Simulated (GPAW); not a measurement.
# Angle-resolved view of monolayer Al2ZnS4, part 3 of 5

Wanted: the bands by layer, the work function or ionisation potential, and valence spectra of monolayer Al2ZnS4.

GPAW 26.7.0; DFT, PBEsol, PAW datasets of GPAW, plane waves, scalar-relativistic.

So far, work function, upper face (eV): step 3 (relaxation) 3.34. Also gap on the k-mesh (eV): step 2 (the crystal that the slab is cut from) 0.364.

### Step 4. Bands by layer

The main run: bands along the zone's path, the DOS and the planar potential.

File run.py:

```python
import json
import numpy as np
from ase import Atoms
from ase.parallel import paropen
from gpaw import GPAW, PW, FermiDirac, Mixer, MixerDif, setup_paths

setup_paths.insert(0, '.')
atoms = Atoms(['S', 'Al', 'S', 'Al', 'S', 'Zn', 'S'],
              cell=[[3.684874, 0.0, 0.0], [-1.842437, 3.191194, 0.0], [0.0, 0.0, 23.997147]],
              scaled_positions=[[-0.0, -1e-06, 0.687702], [0.666667, 0.333334, 0.648962], [0.666666, 0.333333, 0.556913], [0.333333, 0.666666, 0.497536], [0.0, 0.0, 0.451465], [0.0, -0.0, 0.340672], [0.666667, 0.333333, 0.315495]],
              pbc=(True, True, False))
params = dict(mode=PW(420),
              xc='PBEsol',
              kpts={'size': (12, 12, 1), 'gamma': True},
              occupations=FermiDirac(0.02),
              nbands=-9,
              maxiter=200,
              txt='gs.txt',
              mixer=Mixer(0.05, 8, 80),
              poissonsolver={'dipolelayer': 'xy'})
atoms.calc = calc = GPAW(**params)
atoms.get_potential_energy()
ef = calc.get_fermi_level()
nk, ns = len(calc.get_ibz_k_points()), calc.get_number_of_spins()
out = dict(free=atoms.get_potential_energy(force_consistent=True), ef=ef, nel=calc.get_number_of_electrons(), cell=atoms.cell[:], frac=atoms.get_scaled_positions(wrap=False),
           eig=[[calc.get_eigenvalues(k, s) for k in range(nk)] for s in range(ns)], forces=atoms.get_forces(apply_constraint=False))
out['v'] = calc.get_electrostatic_potential().mean(axis=(0, 1))
out['site_potential'] = calc.get_atomic_electrostatic_potentials()
dos = calc.dos(shift_fermi_level=False)
e = ef + np.arange(-30, 12, 0.05)
out['e'], out['dos'] = e - ef, dos.raw_dos(e, width=0.12)
kpts = [[0.333333, 0.333333, 0.0], [0.316667, 0.316667, 0.0], [0.3, 0.3, 0.0], [0.283333, 0.283333, 0.0], ..., [0.35, 0.3, 0.0]]  # list cut here
bands = calc.fixed_density(kpts=kpts, symmetry='off', txt='bands.txt', convergence={'bands': -2})
out['band_e'] = [[bands.get_eigenvalues(k, s) for k in range(len(kpts))] for s in range(ns)]
bands.write('bands.gpw', mode='all')
with paropen('out.json', 'w') as f:
    json.dump(out, f, default=lambda a: a.tolist())
```

The run is started by

```
$ gpaw-setup -f PBEsol S > setup.log
$ gpaw-setup -f PBEsol Al > setup.log
$ gpaw-setup -f PBEsol Zn > setup.log
$ OMP_NUM_THREADS=1 mpirun -n 4 gpaw python run.py > run.log
```

Numbers of over 12 decimals in the logs are rounded to 6 here.

The log of the run:

```text
__  _  _
 | _ |_)|_||  |
 |__||  | ||/\| - 26.7.0

units:  Angstrom and eV
cores:  4
OpenMP: True

Versions:

Paths:

Git-hashes:

OMP_NUM_THREADS: 1

Environment variables:
  GPAW_CPUPY:          False
  GPAW_DEBUG:          False
  GPAW_MPI_BACKEND:    cgpaw
  GPAW_MPI_OPTIONS:    None
  GPAW_NO_C_EXTENSION: False
  GPAW_NO_GPU_MPI:     False
  GPAW_TRACE:          False
  GPAW_USE_GPUS:       False

Input parameters:
  mode=PW(ecut=420.0),
  kpts=MonkhorstPack(size=(12, 12, 1), gamma=True),
  maxiter=200,
  mixer=Pulay(name='pulay', nmaxold=8, beta=0.05, weight=80, sigma=0.015, g_ss=None),
  nbands=-9,
  occupations=Occupations(name='fermi-dirac', width=0.02, fixmagmom=False),
  poissonsolver=PoissonSolver(dipolelayer='xy'),
  xc=XC(name='PBEsol')

Diagonalizing LCAO Hamiltonian
Converting LCAO to pw mode

       S
            Al

            S
        Al

       S

       Zn
            S

Atoms  # Å, Bohr magnetons
|   | symbol |        x |         y |         z |    initial magnetic moments |
|---|--------|----------|-----------|-----------|-----------------------------|
| 0 |      S | 0.000002 | -0.000003 | 16.502886 | ( 0.0000,  0.0000,  0.0000) |
| 1 |     Al | 1.842437 |  1.063733 | 15.573237 | ( 0.0000,  0.0000,  0.0000) |
| 2 |      S | 1.842435 |  1.063730 | 13.364323 | ( 0.0000,  0.0000,  0.0000) |
| 3 |     Al | 0.000000 |  2.127461 | 11.939445 | ( 0.0000,  0.0000,  0.0000) |
| 4 |      S | 0.000000 |  0.000000 | 10.833872 | ( 0.0000,  0.0000,  0.0000) |
| 5 |     Zn | 0.000000 |  0.000000 |  8.175156 | ( 0.0000,  0.0000,  0.0000) |
| 6 |      S | 1.842439 |  1.063730 |  7.570980 | ( 0.0000,  0.0000,  0.0000) |

Unit cell  # Å
| periodic |         x |        y |         z |   lengths |     angles |
|----------|-----------|----------|-----------|-----------|------------|
|      yes |  3.684874 | 0.000000 |  0.000000 |  3.684874 |  90.000000 |
|      yes | -1.842437 | 3.191194 |  0.000000 |  3.684874 |  90.000000 |
|       no |  0.000000 | 0.000000 | 23.997147 | 23.997147 | 120.000004 |

Number of symmetries: 1
Symmetry operations  # r_c * U_cc + t_c -> r_c
|   | kind |            matrix            |
|---|------|------------------------------|
| 0 |  E   |  1, 0, 0,  0, 1, 0,  0, 0, 1 |

BZ-sampling:
  Number of BZ points: 144
  Number of IBZ points: 74

  Monkhorst-Pack size: [12, 12, 1]
  Monkhorst-Pack shift: [0.041667, 0.041667, 0.0]

K-points  # in reciprocal-cell coordinates
|     |                                coordinates |     weight |
|-----|--------------------------------------------|------------|
|   0 | ( -0.00000000,  -0.00000000,   0.00000000) | 0.00694444 |
|   1 | ( -0.00000000,   0.08333333,   0.00000000) | 0.01388889 |
|   2 | ( -0.00000000,   0.16666667,   0.00000000) | 0.01388889 |
|   3 | ( -0.00000000,   0.25000000,   0.00000000) | 0.01388889 |
|   4 | ( -0.00000000,   0.33333333,   0.00000000) | 0.01388889 |
|   5 | ( -0.00000000,   0.41666667,   0.00000000) | 0.01388889 |
|   6 | ( -0.00000000,   0.50000000,   0.00000000) | 0.00694444 |
|   7 | (  0.08333333,  -0.41666667,   0.00000000) | 0.01388889 |
|   8 | (  0.08333333,  -0.33333333,   0.00000000) | 0.01388889 |
|   9 | (  0.08333333,  -0.25000000,   0.00000000) | 0.01388889 |
| ... |                                            |            |
|  73 | (  0.50000000,   0.50000000,   0.00000000) | 0.00694444 |

Plane wave coefficients: 5556
Cutoff: 420.0 eV

Spin-components: 1 (collinear spins)
Bands:           30
Projectors:      36
Spin-degeneracy: 2
Datatype:        complex128

  Storage: CPU
  Wave functions: 195_963_840 bytes (48_990_960 per core)
  Projectors: 209_028_096 bytes (52_257_024 per core)

Parallelization:
  kpt:    4
  domain: 1
  band:   1

Density:
  Valence electrons: 42.0
  Components: 1
  Grid points: [ 18  18 120]
  Charge: 0.0  # |e|

Potential:
  Grid points: [ 18  18 120]

species:
  S:
    name:    Sulfur
    Z:       16.0
    valence: 6
    core:    10
    charge:  0.0  # [|e|]
    compensation charges:
      type: gauss
      rc: 0.24  # [Å]
      lmax: 2
    cutoffs:
      filter: 1.77  # [Å]
      core: 1.66  # [Å]
    projectors
    | kind |    occ | energy [eV] | rcut [Å] |
    |------|--------|-------------|----------|
    |   3s |  2.000 |     -17.192 |    0.974 |
    |   3p |  4.000 |      -6.978 |    0.979 |
    |    s |        |      10.020 |    0.974 |
    |    p |        |      20.234 |    0.979 |
    |    d |        |       0.000 |    0.900 |

    Using partial waves for S as LCAO basis

  Al:
    name:    Aluminium
    Z:       13.0
    valence: 3
    core:    10
    charge:  0.0  # [|e|]
    compensation charges:
      type: gauss
      rc: 0.34  # [Å]
      lmax: 2
    cutoffs:
      filter: 1.91  # [Å]
      core: 2.36  # [Å]
    projectors
    | kind |    occ | energy [eV] | rcut [Å] |
    |------|--------|-------------|----------|
    |   3s |  2.000 |      -7.715 |    1.085 |
    |   3p |  1.000 |      -2.689 |    1.085 |
    |    s |        |      19.497 |    1.085 |
    |    p |        |      24.522 |    1.085 |
    |    d |        |       0.000 |    1.085 |

    Using partial waves for Al as LCAO basis

  Zn:
    name:    Zinc
    Z:       30.0
    valence: 12
    core:    18
    charge:  0.0  # [|e|]
    compensation charges:
      type: gauss
      rc: 0.37  # [Å]
      lmax: 2
    cutoffs:
      filter: 2.14  # [Å]
      core: 2.28  # [Å]
    projectors
    | kind |    occ | energy [eV] | rcut [Å] |
    |------|--------|-------------|----------|
    |   4s |  2.000 |      -5.996 |    1.286 |
    |   4p |  0.000 |      -1.076 |    1.270 |
    |   3d | 10.000 |     -10.170 |    1.180 |
    |    s |        |      21.215 |    1.286 |
    |    p |        |      26.135 |    1.270 |
    |    d |        |      17.041 |    1.180 |

    Using partial waves for Zn as LCAO basis

Reference energy: -105363.798383  # eV

eigensolver:
  PPCG
  Converge bands: occupied
  niter=2

density mixing:
  Pulay-Mixer
  Linear mixing parameters: 0.05
  Old densities: 8
  Fourier metric: weight=80, sigma=0.015

occupation numbers:
  Fermi-Dirac:
    width: 0.0200  # eV

<gpaw.new.pw.poisson.DipoleLayerPWPoissonSolver object at 0x495209ac0890>
xc functional:
  name: PBEsol with 2 nearest neighbor stencil

Initialization done in: 1.872 s

convergence criteria:
- Maximum [total energy] change in last 3 cyles: 0.0005 eV / valence electron
- Maximum integral of absolute [dens]ity change: 0.0001 electrons / valence electron
- Maximum integral of absolute [eigenst]ate change: 4e-08 eV^2 / valence electron
maximum number of iterations: 200

SCF iterations
|iter     |     time |      energy | eigst |  dens |
|---------|----------|-------------|-------|-------|
|iter:   1|       0s |  -34.311193 | +0.28 |       |
|iter:   2|       5s |  -34.142261 | -0.94 | -1.01 |
|iter:   3|       9s |  -33.876600 | -2.16 | -1.06 |
|iter:   4|      14s |  -33.390200 | -1.33 | -1.11 |
|iter:   5|      19s |  -33.368318 | -1.95 | -1.38 |
|iter:   6|      24s |  -33.352450 | -2.62 | -1.47 |
|iter:   7|      28s |  -33.345928 | -3.36 | -1.70 |
|iter:   8|      33s |  -33.347617c| -3.53 | -1.79 |
|iter:   9|      38s |  -33.350885c| -3.60 | -2.09 |
|iter:  10|      43s |  -33.344528c| -3.65 | -2.50 |
|iter:  11|      47s |  -33.343719c| -4.47 | -2.80 |
|iter:  12|      52s |  -33.344099c| -4.86 | -2.90 |
|iter:  13|      57s |  -33.343379c| -5.15 | -2.96 |
|iter:  14|      62s |  -33.343478c| -5.49 | -3.27 |
|iter:  15|      66s |  -33.343647c| -6.28 | -3.26 |
|iter:  16|      71s |  -33.343444c| -6.41 | -3.23 |
|iter:  17|      76s |  -33.343406c| -6.36 | -3.58 |
|iter:  18|      81s |  -33.343388c| -7.63c| -3.82 |
|iter:  19|      86s |  -33.343405c| -7.39 | -3.87 |
|iter:  20|      90s |  -33.343390c| -7.84c| -3.98 |
|iter:  21|      95s |  -33.343417c| -7.67c| -4.05c|

Converged in 21 steps
SCF loop duration: 99.881 s (4.756 s/step)
Energy contributions relative to reference atoms: (reference = -105363.798383)

Energy contributions:
  Kinetic:          30.571802
  Coulomb:         -27.563651
  Zero:              0.082218
  External:          0.000000
  Xc:              -36.432796
  Entropy:          -0.001979
  Spinorbit:         0.000000
  ----------------------------
  Free energy:     -33.344407
  Extrapolated:    -33.343417

dipole moment: (-24.803292, -7.455091, 0.216261)  # |e|*Ang

Fermi level: 0.308
Eigenvalues  # (at kpt = [-0.000, -0.000, 0.000])
| band index |      eig [eV] | occ [0-2] |
|------------|---------------|-----------|
|          0 |       -15.807 |     2.000 |
|        ... |               |           |
|         11 |        -4.215 |     2.000 |
|         12 |        -4.215 |     2.000 |
|         13 |        -3.401 |     2.000 |
|         14 |        -2.806 |     2.000 |
|         15 |        -2.806 |     2.000 |
|         16 |        -2.325 |     2.000 |
|         17 |        -2.325 |     2.000 |
|         18 |        -1.091 |     2.000 |
|         19 |         0.399 |     0.021 |
|         20 |         0.462 |     0.001 |
|         21 |         0.462 |     0.001 |
|         22 |         1.762 |     0.000 |
|         23 |         2.248 |     0.000 |
|         24 |         2.901 |     0.000 |
|         25 |         2.901 |     0.000 |
|         26 |         3.153 |     0.000 |
|        ... |               |           |
|         29 |         4.070 |     0.000 |

No gap
No difference between direct/indirect transitions
vacuum-level: 5.202  # V
Workfunctions: 3.230, 6.558 eV (top, bottom)

Forces  # eV/Ang
|        x |        y |        z |
|----------|----------|----------|
| -0.00001 |  0.00001 |  0.01943 |  # S    0
|  0.00001 | -0.00001 | -0.05208 |  # Al   1
|  0.00001 | -0.00001 |  0.02724 |  # S    2
| -0.00000 |  0.00000 | -0.05794 |  # Al   3
| -0.00000 |  0.00000 |  0.02852 |  # S    4
|  0.00002 | -0.00001 | -0.01695 |  # Zn   5
| -0.00002 |  0.00001 |  0.04105 |  # S    6

Force computation time: 0.479  # s

timing:  # [seconds]
  Total:  264.822  # ━━━━━━━━━━━━━━━━━━━━━━━━━━━━━━━━━━━━━━━━━━━━━━━━━━━━━━━━
  Init:     1.559  # ╸
  SCF:     99.881  # ━━━━━━━━━━━━━━━━━━━━━
  Forces:   0.479  #

Max RSS: 392.348  # MiB
```

Wall time 4.4 min (4 MPI ranks of Arm Neoverse V2, shared host).

Numbers from this step:

```yaml
free_energy: -33.34 eV
fermi_energy: 0.3078 eV
work_function_upper_face: 3.23 eV
work_function_lower_face: 6.558 eV
dos_at_the_fermi_level: 0.956 states/eV/cell
```

A(k,E), total over k along the path and E. Zero: Fermi level.

Ten even steps from '0' (0.23 eV⁻¹) to '9' (5.66 eV⁻¹), each cell a mean:
```
322111234432222465322222222123
223321123444444531111222222232
111234322344444322100000000211
111222333333333321111100012211
000112222101211112210112122000
111100000110001222122111121111
000000000024542100122222221000
000000001233233211001122100000
111111122210001212222222221111
000001223322122232222222100000
000011111000100011000000110000
111221210112221112210000012111
223222223345554212233333322322
211124443345445542211111222112
222343212432223345543111111222
334321124323432221235544444433
544333343333233344322244444445
443444544543333544455666654444
999999988766666788888888899999
778988876555555567777777778877
332223211111111111232111111233
222210112111111121111211111222
```
Columns: k along the path (Å⁻¹) from 0 to 2.69; rows upwards: E (eV) from -7.7 to 3.61.

A(k,E), top over k along the path and E. Zero: Fermi level.

Values in eV⁻¹, 12 rows by 16 columns, each cell a mean:
```
0.77 0.93 0.71 0.74 1.25 1.38 1.00 1.20 1.64 1.17 0.59 0.44 0.44 0.56 0.66 0.79
0.66 0.81 1.26 1.32 0.84 1.09 1.35 1.23 0.82 0.59 0.47 0.24 0.18 0.26 0.78 0.68
0.32 0.48 0.60 0.77 1.03 0.47 0.27 0.30 0.67 0.53 0.36 0.50 0.54 0.69 0.56 0.32
0.32 0.21 0.11 0.09 0.14 0.58 0.71 0.71 0.40 0.54 0.76 0.75 0.69 0.72 0.39 0.33
0.04 0.04 0.04 0.05 0.05 0.09 0.18 0.12 0.07 0.07 0.12 0.26 0.37 0.14 0.05 0.05
0.03 0.03 0.03 0.04 0.06 0.08 0.11 0.09 0.06 0.05 0.05 0.06 0.06 0.05 0.03 0.03
0.08 0.08 0.08 0.08 0.09 0.10 0.11 0.10 0.09 0.08 0.09 0.08 0.08 0.08 0.08 0.08
0.16 0.22 0.25 0.24 0.24 0.29 0.34 0.32 0.28 0.28 0.20 0.16 0.15 0.15 0.17 0.15
0.64 0.53 0.43 0.47 0.65 1.10 1.60 1.38 0.85 0.54 0.50 0.58 0.60 0.62 0.62 0.64
0.39 0.52 0.77 1.13 1.41 1.28 0.75 0.99 1.40 1.22 1.28 1.31 1.32 1.14 0.48 0.38
0.56 0.95 1.32 1.11 0.98 0.37 0.30 0.32 0.65 0.99 0.51 0.43 0.39 0.88 1.07 0.57
0.73 0.42 0.30 0.47 0.36 0.26 0.23 0.24 0.31 0.43 0.33 0.15 0.11 0.14 0.32 0.72
```
Columns: k along the path (Å⁻¹) from 0 to 2.69; rows upwards: E (eV) from -7.7 to 3.61.

A(k,E), middle over k along the path and E. Zero: Fermi level.

Ten even steps from '_' (0.06 eV⁻¹) to '@' (2.92 eV⁻¹), each cell a mean:
```
::....____..::--::::::..__..::::----::::....::::::::......::
::::::....__....----::..__..::--::____....::::::::::....::::
____....::::::::::--==::..::--::......________________....__
____........::::::----========----........________..::..____
________..........____::--::..__..::::..__............______
........____________________________..::::::....::..........
________________________________________....::::....________
____________________________________________________________
____________________________________________________________
________________..................__________________________
______________________......________________________________
......______..__....::--==----::::::::......__________......
....::::::::::==++**##%%@@@@##==------============--::::....
____..::--++****++==####**##%%%%++--::....::::::::--::..____
------======::::--++++::::::====++##**==--..........::------
::------::....--++--..______..::--::--==++++++++====------::
====--::::::====::..____________::--::......::::::::::----==
..::----====--::::..............::::::--::::::::::----::::..
++****++======--....__________....::==------::::::--==****++
++++++====--::..__________________..::::--==------====++++++
::::..::--::..______________________..::::................::
------::..__............................::--::::::::::------
```
Columns: k along the path (Å⁻¹) from 0 to 2.69; rows upwards: E (eV) from -7.7 to 3.61.

A(k,E), bottom over k along the path and E. Zero: Fermi level.

Ten even steps from '0' (0.03 eV⁻¹) to '9' (3.21 eV⁻¹), each cell a mean:
```
000000000001210000000000000000
000000000000000000000000000000
000000000000000000000000000000
000000000000000000000000000000
000000000000000000000000000000
000000000000000000000000000000
000000000024642100000000000000
100000002354345431000000000001
333332343321002323443333333333
000012444422222343344444310000
000023122000000022000111231000
001331220000000002200000013200
233211100000000000121000001332
221001110000000000100000000012
100111100001110000121000000001
222210000000000000001210111122
221100000000000000000133322222
442211111122222111112233333445
987867777899999877889999988889
666768888998889988898777765556
111111122222222222211111111101
000000000000000000000000000000
```
Columns: k along the path (Å⁻¹) from 0 to 2.69; rows upwards: E (eV) from -7.7 to 3.61.

Peaks of A(k,E) at the labelled points: for each region the eleven nearest the zero at most, each over 6 % of that point's highest, and the highest may be left out; weight and spread sum the levels within three half widths or 0.3 eV, so near peaks share levels. Peaks of the spectral function, the first 40 of 101 rows:

```csv
point,weight on,E (eV),A (1/eV),weight near the peak,rms spread of levels (eV)
K,total,-4.9,3.888,4,0.414
K,total,-4.3,2.629,4,0.384
K,total,-4.02,2.464,2,0.164
K,total,-3.16,2.016,2,0.294
K,total,-2.58,1.91,2,0.294
K,total,-0.66,1.709,1,0
K,total,0.74,1.72,1,0
K,total,2.12,1.791,1,0
K,total,3.2,3.205,2,0.048
K,top,-7.08,1.359,0.972,0.21
K,top,-6.44,0.587,0.49,0.228
K,top,-6.04,0.491,0.501,0.249
K,top,-4.88,0.859,0.893,0.286
K,top,-4.32,0.846,1.028,0.34
K,top,-2.58,0.128,0.061,0.107
K,top,0.74,0.895,0.534,0
K,top,2.12,1.217,0.713,0
K,top,3.2,1.21,0.713,0.048
K,middle,-7.62,1.377,0.987,0.218
K,middle,-7.08,0.675,0.987,0.218
K,middle,-6.32,1.935,2.013,0.217
K,middle,-4.88,1.699,1.145,0.214
K,middle,-4,1.421,0.955,0.133
K,middle,-2.58,1.028,0.636,0.122
K,middle,0.74,0.592,0.352,0
K,middle,2.12,0.493,0.264,0
K,middle,3.18,1.46,0.945,0.046
K,bottom,-6.08,3.974,4.147,0.295
K,bottom,-5.5,2.124,2.801,0.258
K,bottom,-4.9,1.134,1.796,0.466
K,bottom,-4.34,0.831,0.854,0.293
K,bottom,-3.16,1.636,1.15,0.217
K,bottom,-0.66,1.567,0.967,0
K,bottom,3.24,0.286,0.168,0.034
Γ,total,-5.36,2.359,1,0
Γ,total,-4.52,3.603,2,0
Γ,total,-3.7,2.319,3,0.281
Γ,total,-3.1,3.98,4,0.24
Γ,total,-2.64,3.867,4,0.24
Γ,total,-1.4,1.868,1,0
```

The planar mean, electrostatic potential oscillates, so the rows of the table below give means over windows of 1 Å about each position, cut where the curve ends. Its maxima inside the range that stand out by 2 % of the span (Å: eV): 1.4: 6.56, 9.5: 3.70, 11.5: -8.28, 12.6: -4.96, 14.4: 0.445. Its minima: 7.7: -16.3, 10.9: -15.0, 11.9: -10.0, 13.4: -14.2, 16.5: -17.6.

From the Fermi level. The planar mean, electrostatic potential by z; means over each step:

```csv
z (Å),"planar mean, electrostatic potential (eV)"
0,5.93
1,6.56
2,6.56
3,6.56
4,6.56
5,6.54
6,6.08
7,-2.29
8,-12.0
9,1.20
10,0.576
11,-11.4
12,-8.51
13,-9.15
14,-3.37
15,-4.77
16,-13.6
17,-6.53
18,2.65
19,3.20
20,3.23
21,3.23
22,3.23
23,3.23
```

The DOS has structure finer than the step of the table below, so its rows give means over 0.5 eV, whole bins alone (the curve runs from -17.4 to 3.45 eV). Peaks (eV: height): -13.45: 5.47, -6.35: 16.7, -6.05: 17.8, -4.85: 5.91, -2.85: 6.41, -0.85: 4.77, 3.05: 5.07.

DOS against E, zero at the Fermi level; means over each step:

E (eV), DOS (states/eV/cell) and a bar:
```
    -17.0        0.0 
    -16.5        0.0 
    -16.0        0.7 #
    -15.5        1.5 ###
    -15.0        3.0 #######
    -14.5        1.9 ####
    -14.0        1.3 ###
    -13.5        3.5 ########
    -13.0        0.2 
    -12.5        0.8 ##
    -12.0        2.2 #####
    -11.5        0.9 ##
    -11.0        0.0 
    -10.5        0.0 
    -10.0        0.0 
     -9.5        0.0 
     -9.0        0.1 
     -8.5        1.8 ####
     -8.0        1.5 ###
     -7.5        2.6 ######
     -7.0        1.2 ###
     -6.5       10.6 #######################
     -6.0       13.8 ##############################
     -5.5        5.7 ############
     -5.0        3.9 ########
     -4.5        4.5 ##########
     -4.0        3.7 ########
     -3.5        3.7 ########
     -3.0        4.0 #########
     -2.5        2.8 ######
     -2.0        1.0 ##
     -1.5        1.6 ###
     -1.0        3.7 ########
     -0.5        1.5 ###
      0.0        1.0 ##
      0.5        1.7 ####
      1.0        2.6 ######
      1.5        2.3 #####
      2.0        3.8 ########
      2.5        1.3 ###
      3.0        4.2 #########
```

Electrostatic potential energy averaged over the atom's compensation charge by atom:

```csv
atom,electrostatic potential energy averaged over the atom's compensation charge (eV)
S1,-189
Al2,-67
S3,-188
Al4,-66
S5,-188
Zn6,-59
S7,-186
```

(Part 3 of 5 ends here.)

[Logs are printed without paths, hosts, clocks, repeated set-up lines and the standing remarks that a program may print on its own settings, such as how far it seeks lower states.]

[Hosts, paths, dates, database ids (printed as entryN), source tags and the programs' standing remarks are cut or masked in the printed files.]

[Maps of the electrostatic potential energy from the unnamed code leave out the sawtooth potential of an applied field or a dipole correction, so their vacuum need not be flat; work functions include it.]
